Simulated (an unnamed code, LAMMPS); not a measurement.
**Aqueous NH4+ and HSO4-, 4.9 mol of salt per kg of water at 330 K (179 atoms) in motion**

How do the atoms of aqueous NH4+ and HSO4-, 4.9 mol of salt per kg of water at 330 K (179 atoms) move, and what local order do they keep?

Main program and level: unnamed code; Kohn-Sham DFT, PBE+D3(BJ), PAW (set soft_2), plane waves.

Most raw output is cut from this account.

**1. Starting point**

The cell holds 179 atoms: 61 O, 4 S, 110 H and 4 N. Its edges and angles: a = 11.956 Å, b = 11.956 Å, c = 11.956 Å, α = 90.0°, β = 90.0°, γ = 90.0°. 45 H2O, 4 NH4+, 4 HSO4- placed at random, at 1.24 g/cm³; overlaps pushed apart, then 10 ps at 420 K with MMFF94 bonds, angles, torsions, charges and radii (Halgren, J. Comput. Chem. 17, 490 (1996)) in harmonic and 12-6 forms; SPC/E water (Berendsen, Grigera and Straatsma, J. Phys. Chem. 91, 6269 (1987)). Snapshot after 20 ps at 330 K and fixed volume.

Limits known from the start: The network of contacts between molecules at the start is that of the classical potential that made the cell. The concentration wasn't checked against solubility and may exceed it. The density was typed from a rule of thumb and may lie off the real one at this temperature. Sampling is at Γ alone, for a cell whose shortest periodic width is 12 Å.

**2. How the cell was made**

A classical potential makes the cell.

This step: classical MD, MMFF94 bonds, angles, torsions, charges and radii (Halgren, J. Comput. Chem. 17, 490 (1996)) in harmonic and 12-6 forms; SPC/E water (Berendsen, Grigera and Straatsma, J. Phys. Chem. 91, 6269 (1987)) (LAMMPS 22 Jul 2025 - Update 4).

in.lmp reads:

```
# aqueous NH4+ and HSO4-, 4.9 mol of salt per kg of water
units real
atom_style full
boundary p p p
bond_style harmonic
angle_style harmonic
dihedral_style opls
improper_style harmonic
special_bonds lj 0 0 0.5 coul 0 0 0.75
read_data data.lmp
neigh_modify delay 0 every 1 check yes one 4000
comm_modify cutoff 12.0
timestep 0.5
thermo_style custom step time temp pe press density
thermo_modify norm yes
# push overlapping molecules apart
pair_style soft 2.6
pair_coeff * * 0.0
variable a equal ramp(1,60)
fix ad all adapt 1 pair soft a * * v_a
velocity all create 420 38066 mom yes dist gaussian
fix lim all nve/limit 0.03
fix lan all langevin 420 420 50 38067 zero yes
thermo 1000
run 3000 post no
unfix ad
pair_style lj/cut/coul/long 9.0
pair_modify mix arithmetic tail yes
pair_coeff 1 1 0.0763 3.0430   # O
pair_coeff 2 2 0.2681 3.4180   # S
pair_coeff 3 3 0.0763 3.0960   # O
pair_coeff 4 4 0.0100 1.2000   # H
pair_coeff 5 5 0.0721 3.3270   # N
pair_coeff 6 6 0.1553 3.1660   # O
# [... 20 lines left out ...]
compute msd all msd com yes
thermo 5000
fix md all nvt temp 330 330 100
run 20000 post no
print "== T330: mean square displacement over the hold $(c_msd[4]:%.2f) A^2"
unfix md
uncompute msd
write_dump all custom T330.dump id type xs ys zs modify sort id
```

Command:

```bash
lmp -in in.lmp -log none -nocite
```

The input also reads data.lmp (atoms, bonds and types; not printed here).

**3. Single point at the start**

The forces at the start show how far the geometry lies from a minimum of this functional.

input.yaml reads:

```yaml
crystal:
  lattice:
    - [11.956, 0.0, 0.0]
    - [0.0, 11.956, 0.0]
    - [0.0, 0.0, 11.956]
  atoms:
    - { symbol: O, position: [0.40903, 0.82411, 0.2644] }
    - { symbol: S, position: [0.4929, 0.77138, 0.3538] }
    - { symbol: O, position: [0.57009, 0.70945, 0.28503] }
    - { symbol: O, position: [0.41319, 0.70625, 0.41442] }
    - { symbol: O, position: [0.53327, 0.8659, 0.41928] }
    - { symbol: H, position: [0.34648, 0.84338, 0.31231] }
    - { symbol: O, position: [0.27478, 0.81545, 0.81181] }
    - { symbol: S, position: [0.3819, 0.88014, 0.85316] }
    - { symbol: O, position: [0.39682, 0.84696, 0.96835] }
    - { symbol: O, position: [0.3533, 0.992, 0.83101] }
    - { symbol: O, position: [0.46322, 0.83251, 0.78204] }
    - { symbol: H, position: [0.28469, 0.81291, 0.72785] }
    - { symbol: O, position: [0.13779, 0.99864, 0.84223] }
    - { symbol: S, position: [0.09269, 0.08901, 0.76031] }
    - { symbol: O, position: [0.00552, 0.1434, 0.82947] }
    - { symbol: O, position: [0.04751, 0.02162, 0.67311] }
    - { symbol: O, position: [0.19191, 0.15022, 0.73105] }
    - { symbol: H, position: [0.21479, 0.00996, 0.83404] }
    - { symbol: O, position: [0.15456, 0.77151, 0.25671] }
    - { symbol: S, position: [0.13654, 0.86507, 0.3579] }
    - { symbol: O, position: [0.04924, 0.93968, 0.32427] }
    - { symbol: O, position: [0.23983, 0.91998, 0.35349] }
    - { symbol: O, position: [0.11358, 0.79663, 0.45209] }
    - { symbol: H, position: [0.18758, 0.81525, 0.19674] }
    - { symbol: "N", position: [0.05559, 0.80437, 0.91694] }
    - { symbol: H, position: [0.10952, 0.74386, 0.94774] }
    - { symbol: H, position: [0.02534, 0.84949, 0.98759] }
    - { symbol: H, position: [0.00051, 0.77926, 0.85349] }
    - { symbol: H, position: [0.11106, 0.86278, 0.89368] }
    - { symbol: "N", position: [0.84438, 0.46551, 0.4931] }
    - { symbol: H, position: [0.92608, 0.49132, 0.48526] }
    - { symbol: H, position: [0.84535, 0.3923, 0.44635] }
    [... 141 atom lines left out ...]
    - { symbol: O, position: [0.48046, 0.07106, 0.46497] }
    - { symbol: H, position: [0.39836, 0.07763, 0.47953] }
    - { symbol: H, position: [0.49843, 0.99283, 0.44143] }
    - { symbol: O, position: [0.86553, 0.6947, 0.11647] }
    - { symbol: H, position: [0.78562, 0.70398, 0.09355] }
    - { symbol: H, position: [0.90619, 0.76699, 0.10569] }
kpoints:
  mp_grid: { grid: [1, 1, 1] }
hamiltonian:
  xc: pbe
  dispersion: d3bj
scf:
  occupations: { method: fixed }
output:
  forces: true
```

Command:

```bash
dft run input.yaml --threads 4 --pin off --max-ram 8192MiB --backend cpu --events-out ev --progress --plain --runs-dir out
```

Elapsed: 14 s, on 4 threads of Arm Neoverse V2, shared host; peak memory 2 GiB; 51 s of CPU time.

Numbers from this run:

```yaml
free_energy: -41523.9412 eV
free_energy_per_atom: -231.9773 eV/atom
scf_cycles: 9
r_m_s_force_component: 0.819 eV/Å
longest_force: 4.661 eV/Å
fermi_energy: -1.099 eV
```

The r.m.s. force component of 0.82 eV/Å sets the starting point.

Neighbours are counted within 1.21 Å (H-O), 1.27 Å (H-N), 2.08 Å (O-S).

Length of the force by element and coordination:

| element | coordination | atoms | mean length of the force (eV/Å) | spread | least | most |
| --- | --- | --- | --- | --- | --- | --- |
| H | all | 110 | 1.12 | 0.399 | 0.230 | 3.48 |
| N | all | 4 | 2.42 | 1.16 | 1.00 | 4.07 |
| O | all | 61 | 1.12 | 0.967 | 0.101 | 4.66 |
| O | 1 | 12 | 2.48 | 1.33 | 0.694 | 4.66 |
| O | 2 | 49 | 0.792 | 0.416 | 0.101 | 2.32 |
| S | all | 4 | 3.14 | 0.802 | 2.23 | 4.18 |

**4. Dynamics started at 330 K**

Without a thermostat the total energy must stay constant, which tests forces and time step. The time step is 0.5 fs, short enough for the stretching of bonds to hydrogen.

input.yaml: that of step 3 with these lines changed.

```diff
@@ -16 +16,8 @@
   forces: true
+md:
+  timestep: 0.5
+  n_steps: 250
+  ensemble: nve
+  temperature: 330
+  initial_velocities: maxwell_boltzmann
+  seed: 8679
```

The job ended after 34 min (4 threads; peak memory 2 GiB; 2.2 h of CPU time).

The program notes that it switched symmetry off.

Rows from the run:

| time (fs) | T (K) | potential (meV/atom) | conserved (meV/atom) |
| --- | --- | --- | --- |
| 0.0 | 330 | 0.0 | 0.00 |
| 8.5 | 392 | -7.9 | 0.02 |
| 16.5 | 411 | -10.4 | 0.01 |
| 25.0 | 439 | -14.0 | -0.01 |
| 33.5 | 422 | -11.8 | -0.01 |
| 41.5 | 468 | -17.8 | -0.02 |
| 50.0 | 446 | -14.9 | -0.03 |
| 58.5 | 430 | -12.9 | -0.03 |
| 66.5 | 403 | -9.4 | 0.01 |
| 75.0 | 417 | -11.1 | 0.03 |
| 83.5 | 431 | -13.0 | -0.03 |
| 91.5 | 403 | -9.4 | -0.02 |
| 100.0 | 412 | -10.6 | -0.02 |
| 108.5 | 443 | -14.5 | -0.01 |
| 116.5 | 415 | -10.9 | -0.01 |
| 125.0 | 384 | -7.0 | 0.00 |

Mean square displacement from the first frame to the last: O 0.39 Å², S 0.10 Å², H 0.75 Å², N 0.57 Å².

The mean square displacement by time lag:

| time lag (fs) | H (Å²) | N (Å²) | O (Å²) | S (Å²) |
| --- | --- | --- | --- | --- |
| 0.5 | 2.4e-4 | 2.6e-5 | 1.9e-5 | 9.0e-6 |
| 3.0 | 0.00780 | 9.3e-4 | 6.8e-4 | 3.2e-4 |
| 5.5 | 0.0219 | 0.00298 | 0.00225 | 0.00106 |
| 10.5 | 0.0592 | 0.0101 | 0.00780 | 0.00352 |
| 13.0 | 0.0821 | 0.0152 | 0.0117 | 0.00507 |
| 16.0 | 0.108 | 0.0224 | 0.0171 | 0.00706 |
| 18.5 | 0.128 | 0.0295 | 0.0222 | 0.00874 |
| 21.0 | 0.150 | 0.0376 | 0.0278 | 0.0104 |
| 26.0 | 0.196 | 0.0568 | 0.0403 | 0.0135 |
| 28.5 | 0.216 | 0.0677 | 0.0471 | 0.0150 |
| 31.5 | 0.238 | 0.0819 | 0.0558 | 0.0167 |
| 34.0 | 0.254 | 0.0944 | 0.0633 | 0.0182 |
| 36.5 | 0.266 | 0.108 | 0.0711 | 0.0196 |
| 41.5 | 0.290 | 0.135 | 0.0875 | 0.0224 |
| 44.0 | 0.303 | 0.149 | 0.0960 | 0.0238 |
| 47.0 | 0.320 | 0.167 | 0.106 | 0.0255 |
| 49.5 | 0.334 | 0.183 | 0.115 | 0.0270 |
| 52.0 | 0.347 | 0.199 | 0.124 | 0.0286 |
| 57.0 | 0.370 | 0.232 | 0.142 | 0.0328 |
| 59.5 | 0.380 | 0.249 | 0.151 | 0.0353 |
| 62.5 | 0.392 | 0.270 | 0.162 | 0.0388 |

The drift taken off is the plain mean over atoms, not the centre of mass, so with hydrogen in the cell the heavy atoms' values at short lags are too large.

Over the second half of 125 fs the temperature averages 417 K with swings of 17 K r.m.s. The conserved energy stays within 0.13 meV/atom, peak to peak. From first frame to last H has the largest mean square displacement, 0.75 Å² at the end; the farthest move is 2.82 Å. The mean temperature of 417 K lies well off the 330 K of the input: without a thermostat, the energy that the start releases heats the cell. The run spans 0.12 ps, too short for its means to be equilibrium values.

**5. Structure statistics late in the run**

The g(r) is a mean over the second half; what follows it is taken at the last frame.

Bonds before and after, by the cutoffs listed below:

| pair | bonds before | bonds after | mean before (Å) | mean after (Å) | spread before (Å) | spread after (Å) |
| --- | --- | --- | --- | --- | --- | --- |
| H-O | 94 | 94 | 0.999 | 0.984 | 0.008 | 0.034 |
| H-N | 16 | 16 | 1.041 | 1.048 | 0.026 | 0.038 |
| O-S | 16 | 16 | 1.473 | 1.522 | 0.077 | 0.045 |

Density 1.24 g/cm³, 9.548 Å³ an atom.

Mean of 14 frames. Pair distribution functions g(r), in bins of 0.2 Å:

| r (Å) | total | H-H | H-O | H-N | H-S | O-O | O-N |
| --- | --- | --- | --- | --- | --- | --- | --- |
| 0.90 | 2.85 | 0.00 | 6.75 | 1.16 | 0.00 | 0.00 | 0.00 |
| 1.10 | 1.87 | 0.00 | 3.06 | 21.54 | 0.00 | 0.00 | 0.00 |
| 1.30 | 0.01 | 0.00 | 0.03 | 0.00 | 0.00 | 0.00 | 0.00 |
| 1.50 | 1.01 | 1.62 | 0.29 | 0.00 | 0.00 | 0.00 | 0.00 |
| 1.70 | 0.92 | 1.39 | 0.90 | 0.00 | 0.00 | 0.00 | 0.00 |
| 1.90 | 0.47 | 0.40 | 0.77 | 0.00 | 0.00 | 0.00 | 0.00 |
| 2.10 | 0.54 | 0.77 | 0.55 | 0.00 | 0.68 | 0.00 | 0.00 |
| 2.30 | 0.62 | 1.04 | 0.40 | 0.00 | 0.63 | 0.38 | 0.00 |
| 2.50 | 0.81 | 1.06 | 0.47 | 0.05 | 0.38 | 1.70 | 0.06 |
| 2.70 | 0.89 | 0.86 | 0.73 | 0.22 | 0.94 | 1.69 | 2.08 |
| 2.90 | 0.96 | 0.81 | 0.98 | 0.56 | 1.25 | 1.39 | 2.25 |
| 3.10 | 1.10 | 0.89 | 1.22 | 1.44 | 1.28 | 1.29 | 1.79 |
| 3.30 | 1.19 | 1.01 | 1.37 | 1.78 | 1.10 | 1.07 | 0.95 |
| 3.50 | 1.09 | 1.04 | 1.19 | 1.64 | 0.92 | 0.77 | 1.02 |
| 3.70 | 1.11 | 1.20 | 1.08 | 1.34 | 0.83 | 0.84 | 1.20 |
| 3.90 | 1.09 | 1.15 | 1.04 | 1.05 | 1.00 | 1.04 | 1.12 |
| 4.10 | 1.01 | 1.08 | 1.02 | 0.99 | 1.04 | 0.79 | 0.51 |
| 4.30 | 1.02 | 0.99 | 1.05 | 1.14 | 1.19 | 0.87 | 1.11 |
| 4.50 | 0.93 | 0.94 | 0.91 | 0.81 | 1.13 | 0.94 | 1.54 |
| 4.70 | 0.98 | 1.01 | 0.95 | 0.75 | 1.10 | 1.01 | 0.94 |
| 4.90 | 1.00 | 1.00 | 0.96 | 0.65 | 1.09 | 1.23 | 1.38 |
| 5.10 | 0.98 | 0.98 | 0.95 | 0.80 | 0.92 | 1.08 | 0.96 |
| 5.30 | 0.98 | 0.95 | 1.00 | 0.81 | 1.01 | 1.07 | 0.72 |
| 5.50 | 0.98 | 0.95 | 1.02 | 1.06 | 0.93 | 1.01 | 0.88 |
| 5.70 | 0.99 | 0.99 | 1.02 | 1.04 | 0.98 | 0.92 | 0.93 |
| 5.90 | 1.00 | 1.02 | 1.03 | 0.90 | 0.90 | 0.95 | 0.93 |

Bonds by pair of elements; cutoffs follow the first minimum of g(r), held within bounds set by covalent radii, and pairs that aren't listed don't count as bonded:

| pair A-B | cutoff (Å) | bonds | mean length (Å) | spread (Å) | shortest (Å) | B about A | A about B |
| --- | --- | --- | --- | --- | --- | --- | --- |
| H-O | 1.21 | 94 | 0.984 | 0.034 | 0.931 | 0.855 | 1.54 |
| H-N | 1.27 | 16 | 1.05 | 0.038 | 0.989 | 0.145 | 4 |
| O-S | 2.02 | 16 | 1.52 | 0.045 | 1.43 | 0.262 | 4 |

How many atoms have how many bonded neighbours:

| element | mean | 1 | 2 | 4 |
| --- | --- | --- | --- | --- |
| H | 1 | 110 | 0 | 0 |
| N | 4 | 0 | 0 | 4 |
| O | 1.80 | 12 | 49 | 0 |
| S | 4 | 0 | 0 | 4 |

Bond angles (no mean is given where the spread exceeds 20°):

| angle | count | mean (°) | spread (°) |
| --- | --- | --- | --- |
| H-O-H | 45 | 108 | 5.6 |
| O-S-O | 24 | 109 | 6.6 |
| H-N-H | 24 | 109 | 5.2 |
| H-O-S | 4 | 113 | 3.9 |

Hydrogen bonds between water molecules (O–O under 3.5 Å, H–O···O angle under 30°):

| hydrogen bonds to other water | molecules |
| --- | --- |
| 0 | 2 |
| 1 | 12 |
| 2 | 9 |
| 3 | 14 |
| 4 | 8 |

Bond length by coordination (bonds to H left out):

| element | coordination | atoms | mean bond length (Å) |
| --- | --- | --- | --- |
| O | 1 | 12 | 1.50 |
| O | 2 | 4 | 1.58 |

By these cutoffs all H atoms have 1, all N atoms have 4, 80 % of O atoms have 2 and all S atoms have 4 bonded neighbours. The H-O-H angle averages 108° with a spread of 6°. The 45 water molecules hold 2.31 hydrogen bonds each to other water on average, with a mean O–O distance of 2.87 Å.

(Continued in part 2 of 2.)

[Logs are printed without paths, hosts, clocks, repeated set-up lines and the standing remarks that a program may print on its own settings, such as how far it seeks lower states.]

[Hosts, paths, dates, database ids (printed as entryN), source tags and the programs' standing remarks are cut or masked in the printed files.]

[The MMFF94 radii named for the starting cell were scaled by 0.96; in molecules described by MMFF94, hydrogen bound to N, O or S took a small fixed 12-6 site in their place.]
